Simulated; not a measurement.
# Al_Zn (−1) in a 54-atom cell of ZnS (F-43m), part 2 of 2

How does the lattice of ZnS (F-43m) respond to Al_Zn at charge −1, and which states lie at the filling edge? The model is a cell of 54 host atoms with 1 Zn taken out and 1 Al put in.

Plane-wave PAW DFT, r2SCAN; relaxation and single points of a defect supercell at fixed charge in a uniform background.

So far: The starting structure; Relaxing the atoms, r2SCAN.

### Step 3. Single point

Level of this step: plane-wave PAW DFT, r2SCAN; single point of a charged defect supercell on the structure relaxed with r2SCAN; PAW set soft_1.

Defect states can disperse in a cell of this size, so the energy is taken again at a 2×2×2 shifted mesh, on the relaxed structure. This run also reports how far each state near the gap is spread, and the spin density at the nuclei.

The sampling is now a 2×2×2 shifted mesh.

qm1_M2.point/input.yaml

```yaml
crystal:
  checkpoint: "../qm1_M2.relax.run"
  host: checkpoint
total_charge: -1
basis:
  ecutwfc: 500
  xc_grid: 2
hamiltonian:
  xc: r2scan
  pseudopotentials: { kind: paw, paw: { folder: soft_1 } }
kpoints:
  mp_grid: { grid: [2, 2, 2], shift: [0.5, 0.5, 0.5] }
magnetization:
  spin_polarized: true
  initial_magnetization: 2
  spin_locking: { lock_magnetization: hard }
scf:
  occupations: { method: fermi_dirac, width: 0.01 }
  max_iter: 80
output:
  forces: true
  eigenvalues: true
  charged_corrections:
    epsilon: 6.09
    static_epsilon: 9.21
    defect_position: [0.666667, 0.333333, 0.666667]
  eigenstates: { localisation: true }
  populations: true
  efg: {}
checkpoint:
  read: "../qm1_M2.relax.run"
  write: "../qm1_M2.point.run"
  compress: false
  write_wavefunctions: false
  write_every: 100000
```

Launch:

```console
$ dft run input.yaml --threads 8 --pin off --max-ram 15073MiB --backend cpu --events-out ev --progress --plain --runs-dir out
```

Numbers of over 12 decimals in the logs are rounded to 6 here.

What it wrote:

```text
[...]
crystal.checkpoint: the structure is that of <dir>, a `relax` run, at its step 7: its result, under r2scan at a charge of -1 e; 54 atoms read, 0 with a starting moment; crystal.structure_sha256 for this input is
[...]
Crystal: 54 atoms, lattice volume = 1057.178 Å³
Basis set: ecut = 500 eV, 26813 PW (Γ), exchange–correlation on 180×180×180 points (8 copies of the dense FFT grid, shifted against one another)
Bands: 294, of which v1, the nominal top of the filled ones, is band 239 counted from 1 (238 counted from 0)
Symmetry: 1 space group operations
[...]
k-points: 4 of 8 (time reversal used)
[...]
Stability of the state it starts from, as read at its close in the collinear treatment: not read, because the mixer in use, unlike msr1, does not test its closes by its own steps (another_mixer); its run was given moments
Starting moments: Σ|m| = 2 μB on 54 of 54 sites; this step starts from the density that it was given
[...]
SCF iter  11: F=-111507.078082 eV  HF=-111507.078082 eV  |F-HF|=1.25e-8  |Δ(HF+E_count)|=   1.19e-7  Δρ=8.62e-7 (↑8.62e-7 ↓8.11e-7)  dr2=2.06e-8  dr2_τ=2.24e-10  dr2_m=3.06e-10  M=2.000 μB ∫|m|=2.038 μB  ethr=2.09e-11  ⟨swp⟩=18.5  Hψ=13684  notcnv=0
SCF 1 converged in 11 iterations: F = -111507.078082 eV  dr2 = 2.06e-8
[...]
this state was not tested for a lower state beside it, because the mixer in use, unlike msr1, does not test its closes by its own steps (another_mixer; see scf.mixing.algorithm and scf.lower_state_search)
SCF converged after 11 iterations
Magnetization: 2.0000 μB (240.0000 up, 238.0000 down)
Absolute magnetization: 2.0563 μB (∫|ρ↑−ρ↓|, with the PAW one-centre terms)
[...]
Per-site moments (μB) at R_I (Å): [(0.00537476, 0.961471), (0.017682, 0.956182), (0.0055716, 0.959229), [... 51 left out ...]
Free energy (F): -111507.078082 eV
[...]
Internal energy: -111507.076325 eV  (E = F + TS)
E sigma→0 (E₀):  -111507.077203 eV
Entropy (-TS):   -0.001757 eV (-0.033 meV/atom)
Fermi energy:    9.025897 (↑ 9.407910, ↓ 7.072580) eV
[...]
--- Forces (eV/Å), atoms counted from 1 ---
  atom   1  Zn     0.03080366     0.02041088     0.03032936
  atom   2  S      0.00731536     0.00476082     0.00586550
  [... 8 atoms left out ...]
  atom  11  Zn     0.02322453     0.00067844     0.00324763
  [... 10 atoms left out ...]
  atom  22  S     -0.09536289    -0.08612014    -0.09611746
  [... 1 atom left out ...]
  atom  24  S     -0.04192772    -0.04833540    -0.07580136
  [... 3 atoms left out ...]
  atom  28  S     -0.04259704    -0.08290401    -0.03698706
  atom  29  Zn    -0.01710836     0.03796761     0.03850277
  [... 10 atoms left out ...]
  atom  40  S     -0.07592918    -0.04801911    -0.04391082
  atom  41  Zn     0.04604631    -0.01629495     0.04616525
  [... 1 atom left out ...]
  atom  43  Zn     0.00251475    -0.00002069     0.02307944
  [... 1 atom left out ...]
  atom  45  Zn     0.03669202     0.03644870    -0.01729470
  [... 1 atom left out ...]
  atom  47  Al     0.08253909     0.09844947     0.08207831
  [... 7 atoms left out ...]
  max |Σ_I F_I| component: 1.70e-3 eV/Å
--- PAW observables at the nuclei: V_zz in 10²¹ V/m², potentials from the cell's mean, atoms counted from 1 ---
  [... 20 lines on atoms farther from the defect left out ...]
  atom  11  Zn V_zz =    +0.673573   η = 0.8604   by run symmetry: allowed
            electrostatic potential = -3942.411632 V   contact ρ = 169878.703336 e/Å³   contact ρ_s (e/Å³): all electrons +1.276072, valence +1.287328
  [... 20 lines on atoms farther from the defect left out ...]
  atom  22  S  V_zz =    +2.304925   η = 0.0114   by run symmetry: allowed
[...]
atom  24  S  V_zz =    +1.122334   η = 0.5705   by run symmetry: allowed
[...]
atom  28  S  V_zz =    +1.114861   η = 0.5844   by run symmetry: allowed
[...]
atom  29  Zn V_zz =    +1.184307   η = 0.2072   by run symmetry: allowed
[...]
atom  40  S  V_zz =    +1.121256   η = 0.5725   by run symmetry: allowed
[...]
atom  41  Zn V_zz =    +1.207549   η = 0.2016   by run symmetry: allowed
[...]
atom  43  Zn V_zz =    +0.669430   η = 0.8611   by run symmetry: allowed
[...]
atom  45  Zn V_zz =    +1.177429   η = 0.2109   by run symmetry: allowed
[...]
atom  47  Al V_zz =    -0.659386   η = 0.0304   by run symmetry: allowed
[...]
--- Charged-cell corrections in eV (Makov–Payne, q = -1.000 e, ε = 6.090 of the electrons, 9.210 with the ions) ---
[...]
E_corr1          = +0.335193  (monopole, q²α_M/2εL)
  F Makov-Payne    = n/a  (the rows are of the electrons' constant alone; dft place-levels tells what screens the charge)
[...]
--- Band table (eV; the first three rows and the last of 8) ---
[...]
[... further k-points left out ...]
--- Löwdin populations: 54 sites ---
  site symbol       q [e]    m [muB]
     0     Zn     10.6883     0.0135
     1      S      7.1383     0.0160
  [... 8 atoms left out ...]
    10     Zn     10.6892     0.0223
  [... 10 atoms left out ...]
    21      S      6.8996     0.0193
  [... 1 atom left out ...]
    23      S      6.8747     0.0605
  [... 3 atoms left out ...]
    27      S      6.8741     0.0602
    28     Zn     10.7060     0.0280
  [... 10 atoms left out ...]
    39      S      6.8747     0.0605
    40     Zn     10.7060     0.0280
  [... 1 atom left out ...]
    42     Zn     10.6892     0.0223
  [... 1 atom left out ...]
    44     Zn     10.7060     0.0280
  [... 1 atom left out ...]
    46     Al      2.8037     0.5424
  [... 7 atoms left out ...]
  spilling = 0.011380 (of n_electrons = 478.000000)
```

Wall time 3.6 min (8 threads of Arm Neoverse V2, shared host); peak memory 13 GiB; 25 min of CPU time.

Under r2SCAN at a 2×2×2 shifted mesh the largest force component on this structure is 0.10 eV/Å.

States next to the filling edge at the first k-point, on the run's own zero (eigenstates.tsv). The participation number counts the atoms that a state is spread over, of 54; bands count from 0.

| spin | band | energy (eV) | occupation | participation | largest share on | share |
| --- | --- | --- | --- | --- | --- | --- |
| down | 232 | 4.856 | 1.00 | 37.1 | S52 | 0.04 |
| down | 233 | 4.966 | 1.00 | 43.8 | S48 | 0.03 |
| down | 234 | 5.046 | 1.00 | 40.9 | S2 | 0.04 |
| down | 235 | 5.046 | 1.00 | 40.9 | S54 | 0.04 |
| down | 236 | 5.460 | 1.00 | 39.4 | S8 | 0.04 |
| down | 237 | 5.460 | 1.00 | 39.4 | S18 | 0.04 |
| down | 238 | 8.679 | 0.00 | 52.7 | Al47 | 0.03 |
| down | 239 | 9.370 | 0.00 | 35.8 | Al47 | 0.10 |
| down | 240 | 9.549 | 0.00 | 43.1 | Al47 | 0.04 |
| down | 241 | 9.655 | 0.00 | 47.5 | Zn21 | 0.04 |
| down | 242 | 9.710 | 0.00 | 35.5 | Al47 | 0.08 |
| up | 234 | 5.024 | 1.00 | 40.8 | S2 | 0.04 |
| up | 235 | 5.024 | 1.00 | 40.8 | S54 | 0.04 |
| up | 236 | 5.438 | 1.00 | 39.2 | S8 | 0.04 |
| up | 237 | 5.439 | 1.00 | 39.2 | S18 | 0.04 |
| up | 238 | 8.299 | 1.00 | 12.4 | Al47 | 0.24 |
| up | 239 | 8.807 | 1.00 | 37.5 | Al47 | 0.09 |
| up | 240 | 9.431 | 0.09 | 49.7 | Zn1 | 0.03 |
| up | 241 | 9.559 | 0.00 | 48.5 | Zn21 | 0.04 |
| up | 242 | 9.631 | 0.00 | 30.7 | Al47 | 0.10 |
| up | 243 | 9.633 | 0.00 | 30.8 | Al47 | 0.09 |
| up | 244 | 9.652 | 0.00 | 37.0 | Al47 | 0.07 |

Löwdin populations of the atoms near the centre, and their excess over far atoms of the same element, which can also hold differences between inequivalent host sites (the log counts sites from 0):

| atom | distance from the centre (Å) | electrons | excess |
| --- | --- | --- | --- |
| Al47 | 0.40 | 2.804 | - |
| S22 | 2.03 | 6.900 | -0.242 |
| S24 | 2.42 | 6.875 | -0.267 |
| S40 | 2.42 | 6.875 | -0.267 |
| S28 | 2.42 | 6.874 | -0.267 |
| Zn41 | 3.73 | 10.706 | 0.014 |
| Zn45 | 3.73 | 10.706 | 0.014 |
| Zn29 | 3.73 | 10.706 | 0.014 |

The largest moments in the atoms' spheres: Al47 0.12, S40 0.05, S24 0.05, S28 0.05, S2 0.02, S16 0.02 μB.

Contact couplings A = (2/3) μ0 ge μB gN μN ρs / (2S h), for each element's most abundant magnetic isotope:

| atom | isotope | distance from the centre (Å) | contact spin density (e/Å³) | A (MHz) |
| --- | --- | --- | --- | --- |
| Al47 | 27Al | 0.40 | 4.82 | 416.5 |
| S40 | 33S | 2.42 | 2.47 | 62.8 |
| S24 | 33S | 2.42 | 2.46 | 62.7 |
| S28 | 33S | 2.42 | 2.46 | 62.7 |
| S22 | 33S | 2.03 | 1.80 | 45.9 |
| S34 | 33S | 5.82 | 1.35 | 34.3 |
| S4 | 33S | 5.82 | 1.35 | 34.3 |
| S20 | 33S | 5.82 | 1.35 | 34.3 |
| Zn41 | 67Zn | 3.73 | 1.55 | 32.2 |
| Zn29 | 67Zn | 3.73 | 1.55 | 32.2 |

From the caveats of place-levels on the r2SCAN run of this state at a 2×2×2 shifted mesh, each cut to its opening words:

- charge −1 (2 μB): it parts from the run at its places by a charge that spreads by about 3 Å along one vector (1.6 Å or more is wide), by its potential at epsilon 6.09, taken for [...]
- charge −1 (2 μB): its moments are held at its close (magnetization.spin_locking), by a field of 0.365 eV a Bohr magneton, and its energy and levels are of the state that this [...]
- charge −1 (2 μB): flagged: stability check not made

### Step 4. Results

- charge: −1
- total moment: 2.00 μB, locked in the input
- energy over the lowest state of this charge, uncorrected: 0.11 eV
- energy gained in the first finished relaxation of this state as set up: 0.80 eV, from the randomly displaced start
- largest displacement from the ideal sites: 0.41 Å
- neighbours of Al47: S 2.33, S 2.33, S 2.33, S 2.43, Zn 3.47, Zn 3.47, Zn 3.48 Å
- move of Al47 off its site: 0.41 Å
- states at the filling edge: filled in part

**Reading.** At charge −1 the cell relaxes by 0.80 eV from its start (a figure that depends in part on that start) in its first finished relaxation; after the last one (r2SCAN) atoms stand up to 0.41 Å from the ideal sites. place-levels (r2SCAN) holds charge −1 at 0 μB (lowest) and 2 μB (0.12 eV over the lowest), and puts (0/−1) at 2.70 eV (with band filling) (no change of the lowest state) above the valence top, with a gap of 2.70 eV. Another run of this charge, with another spin or start, lies 0.11 eV lower under r2SCAN at a 2×2×2 shifted mesh, a margin that sampling or further relaxation can turn. The energy fell by 0.796 eV from the randomly displaced start; against the sites as typed, Al47 ends farthest off, by 0.41 Å, once the mean shift is taken out. Under r2SCAN at a 2×2×2 shifted mesh, some levels at the filling edge are filled in part, under a smearing of 0.01 eV. Under r2SCAN the spin or a carrier reads as spread out; as far as it is, those hyperfine couplings shrink as the cell grows and aren't those of a centre alone. Keep in mind: r2SCAN makes the gap too small and tends to spread out bound carriers.

[Logs are printed without paths, hosts, clocks, repeated set-up lines and the standing remarks that a program may print on its own settings, such as how far it seeks lower states.]

[Hosts, paths, dates, database ids (printed as entryN), source tags and the programs' standing remarks are cut or masked in the printed files.]

[A defect's name tells the site on which it was built; relaxed atoms can leave that site.]

[For some hosts the program warned that the k-mesh of the response run may be too coarse for force constants and the static dielectric constant; such warnings are not shown here.]
